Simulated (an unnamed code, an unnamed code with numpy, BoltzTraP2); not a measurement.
# Strain and the band edges of AgBr, part 2 of 2

Aim: how do the band edges of AgBr move and split under small strains? The cell was relaxed beforehand at this level; its volume lies 9.8 % under that of the starting entry.

unnamed code; DFT LDA, scalar-relativistic, plane waves, PAW.

So far. Step 6 (Strained cell: along z, +0.5 %): At this level the gap is 0.68 eV on the k-mesh of the self-consistent run, which can miss the band edges. Step 7 (Strained cell: along z, -0.5 %): The run ends at a pressure of 0.25 GPa.

### Step 8. Strained cell: shear along [111], +0.5 %

A shear along [111] gives the trigonal potential and C44. The ions follow it, since the sublattices can shift against each other.

The cell differs from the one that the last finished run ended in (a 4.252 → 4.284 Å, b 4.252 → 4.284 Å, c 4.263 → 4.284 Å, α 59.9 → 59.3°, β 59.9 → 59.3°, γ 60.2 → 59.3°).

Input file input.yaml:

```yaml
crystal:
  lattice:
    - [0.0301433334, 3.0294050058, 3.0294050058]
    - [3.0294050058, 0.0301433334, 3.0294050058]
    - [3.0294050058, 3.0294050058, 0.0301433334]
  atoms:
    - { symbol: Ag, position: [0.0, 0.0, 0.0] }
    - { symbol: Br, position: [0.25, 0.25, 0.25] }
kpoints:
  mp_grid: { grid: [6, 6, 6] }
hamiltonian:
  xc: lda
scf:
  occupations: { method: gaussian, width: 0.01 }
  n_extra_bands: 8
output:
  forces: true
  stress: true
  eigenvalues: true
  eigenstates: { kpoints: [[0.0, 0.0, 0.0], [0.0, 0.0, 0.0]] }
  write_potential: true
  volumetric_format: npy
relax:
  adjacent_minimum: "off"
  f_tol: 0.002
  max_steps: 30
```

On the command line:

```bash
$ dft run input.yaml --threads 2 --pin off --max-ram 5120MiB --backend cpu --events-out ev --progress --plain --runs-dir out
```

Numbers of over 12 decimals in the logs are rounded to 6 here.

The program printed:

```text
[...]
k-point 31: bands = [... 9 lower, 3.2795, 3.3762, 5.3116, 5.3116, 9.1275, 12.8491, 13.5963, 13.5963, ... 4 higher]
--- Relaxed structure (4 steps of the walk, 4 accepted, 0 SCFs on fresh bases) ---
  F+E_penalty+E_count = -10152.40967723 eV   max|allowed force component| = 7.204e-5 eV/Å
  atoms:
    - { symbol: Ag, position: [0.00152814, 0.00152814, 0.00152814] }
    - { symbol: Br, position: [0.248472, 0.248472, 0.248472] }
[key lines of the parts left out:]
SCF converged after 4 iterations
Free energy (F): -10152.409677 eV
Fermi energy:    6.426534 eV
P = ⅓ Tr σ = 0.0073 GPa (0.073 kbar)
```

Wall time 6.9 s (2 threads of Arm Neoverse V2, shared host); peak memory 0.33 GiB; 13 s of CPU time.

From the run's Fermi level; bands 1 to 13 are filled. Levels at the listed points:

```tsv
k1	k2	k3	band 11 (eV)	band 12 (eV)	band 13 (eV)	band 14 (eV)	band 15 (eV)	band 16 (eV)
0	0	0	-0.346	-0.346	-0.3343	0.3343	6.502	6.691
0	0	0	-0.346	-0.346	-0.3343	0.3343	6.502	6.691
```

The relaxation ends 0.7 meV an atom lower, with a largest force component of 7.2e-5 eV/Å.

### Step 9. Strained cell: shear along [111], -0.5 %

The same strain reversed: the difference of the two runs gives the linear term.

The cell differs from the one that the last finished run ended in (a 4.284 → 4.242 Å, b 4.284 → 4.242 Å, c 4.284 → 4.242 Å, α 59.3 → 60.7°, β 59.3 → 60.7°, γ 59.3 → 60.7°).

input.yaml, the sections that differ from step 8:

```yaml
crystal:
  lattice:
    - [-0.0301433334, 2.9992616724, 2.9992616724]
    - [2.9992616724, -0.0301433334, 2.9992616724]
    - [2.9992616724, 2.9992616724, -0.0301433334]
  atoms:
    - { symbol: Ag, position: [0.0, 0.0, 0.0] }
    - { symbol: Br, position: [0.25, 0.25, 0.25] }
# kpoints, hamiltonian, scf, output, relax: as in step 8
```

The program printed:

```text
[...]
Crystal: 2 atoms, lattice volume = 54.774 Å³
Basis set: ecut = 420 eV, 1067 PW (Γ)
Bands: 21, of which v1, the nominal top of the filled ones, is band 13 counted from 1 (12 counted from 0)
Symmetry: 6 space group operations
[...]
k-points: 32 of 216 (time reversal used)
[...]
k-point 31: bands = [... 9 lower, 3.2944, 3.4243, 5.3441, 5.3441, 9.0047, 12.9844, 13.4162, 13.4162, ... 4 higher]
--- Relaxed structure (4 steps of the walk, 4 accepted, 0 SCFs on fresh bases) ---
  F+E_penalty+E_count = -10152.40966554 eV   max|allowed force component| = 1.761e-3 eV/Å
  atoms:
    - { symbol: Ag, position: [-0.0015232, -0.0015232, -0.0015232] }
    - { symbol: Br, position: [0.251523, 0.251523, 0.251523] }
[key lines of the parts left out:]
SCF converged after 2 iterations
Free energy (F): -10152.409666 eV
Fermi energy:    6.425499 eV
P = ⅓ Tr σ = 0.0076 GPa (0.076 kbar)
```

Elapsed: 6.7 s, on 2 threads; peak memory 0.33 GiB.

From the run's Fermi level; bands 1 to 13 are filled. Levels at the listed points:

```tsv
k1	k2	k3	band 11 (eV)	band 12 (eV)	band 13 (eV)	band 14 (eV)	band 15 (eV)	band 16 (eV)
0	0	0	-0.3517	-0.3354	-0.3354	0.3353	6.563	6.563
0	0	0	-0.3517	-0.3354	-0.3354	0.3353	6.563	6.563
```

The relaxation ends 0.7 meV an atom lower, with a largest force component of 0.0018 eV/Å.

### Step 10. Deformation potentials

Levels of different cells share no zero. Differences between bands need none; single edges are taken against the potential at the nuclei and a deep semicore band.

This step: DFT LDA, scalar-relativistic, plane waves, PAW (unnamed code with numpy post-processing).

This step gave:

| Quantity | Value |
| --- | --- |
| bulk modulus | 45.1 GPa |
| conduction volume potential | -2.945 eV, from the deepest semicore band |
| valence volume potential | -3.987 eV, from the deepest semicore band |
| C11 | 47.3 GPa |
| C12 | 43.9 GPa |
| C44 | 6.5 GPa |
| shear deformation potential b | -0.59 eV (Bir-Pikus, valence band at Γ) |
| shear deformation potential d | 0.539 eV (Bir-Pikus, valence band at Γ) |
| effective acoustic potentials | 2.95, 4.34 eV, electrons and holes, as the scattering model takes them: the volume part, with a shear part where a uniaxial potential or b and d were obtained; below cubic symmetry the r.m.s. over the strain directions that were run, each counted once |
| volume deformation potential of the gap | 1.042 eV, dE_gap/dlnV |
| pressure coefficient of the gap | -23.1 meV/GPa |

Central differences at +-0.005; hydro per unit volume strain; trig: xy = yz = xz; mean over a degenerate set; potential at the nuclei: smooth potential under a Gaussian of 0.2 Å, mean over atoms; neither reference gives absolute potentials. Deformation, by row:

```tsv
strain	band	point	kx (Å⁻¹)	ky (Å⁻¹)	kz (Å⁻¹)	dE/d(strain), from the electrostatic potential at the nuclei (eV)	the same from the deepest semicore band (eV)	lowest branch less the mean (eV)	highest branch less the mean (eV)
hydro	conduction	Γ	0	0	0	-3.008	-2.945	-	-
hydro	valence	Γ	0	0	0	-4.05	-3.987	0	0
zz	conduction	Γ	0	0	0	-3.001	-2.941	-	-
zz	valence	Γ	0	0	0	-4.044	-3.983	-1.181	0.59
trig	conduction	Γ	0	0	0	0.01	0.024	-	-
trig	valence	Γ	0	0	0	-0.008	0.007	-0.934	1.868
```

One per cent more volume, by uniform scaling, moves the gap of 0.68 eV by +10 meV.

### Step 11. Summary of results

| Property | Result |
| --- | --- |
| bulk modulus | 45.1 GPa |
| conduction volume potential | -2.945 eV, from the deepest semicore band |
| valence volume potential | -3.987 eV, from the deepest semicore band |
| C11 | 47.3 GPa |
| C12 | 43.9 GPa |
| C44 | 6.5 GPa |
| shear deformation potential b | -0.59 eV (Bir-Pikus, valence band at Γ) |
| shear deformation potential d | 0.539 eV (Bir-Pikus, valence band at Γ) |
| effective acoustic potentials | 2.95, 4.34 eV, electrons and holes, as the scattering model takes them: the volume part, with a shear part where a uniaxial potential or b and d were obtained; below cubic symmetry the r.m.s. over the strain directions that were run, each counted once |
| volume deformation potential of the gap | 1.042 eV, dE_gap/dlnV |
| pressure coefficient of the gap | -23.1 meV/GPa |

In words: The gap changes by 1.04 eV per unit of uniform volume strain, and by -23 meV per GPa of hydrostatic pressure. Uniform shrinking of the cell narrows the gap. Differences between bands need no reference. Shifts of a single edge depend on the reference, and neither one used here is absolute. Spin–orbit coupling is left out, which can shift and split bands of the heavier elements.

[Launcher and loader lines and one remark on files are left out of these logs.]

[Logs are printed without paths, hosts, clocks, repeated set-up lines and the standing remarks that a program may print on its own settings, such as how far it seeks lower states.]

[Hosts, paths, dates, database ids (printed as entryN), source tags and the programs' standing remarks are cut or masked in the printed files.]
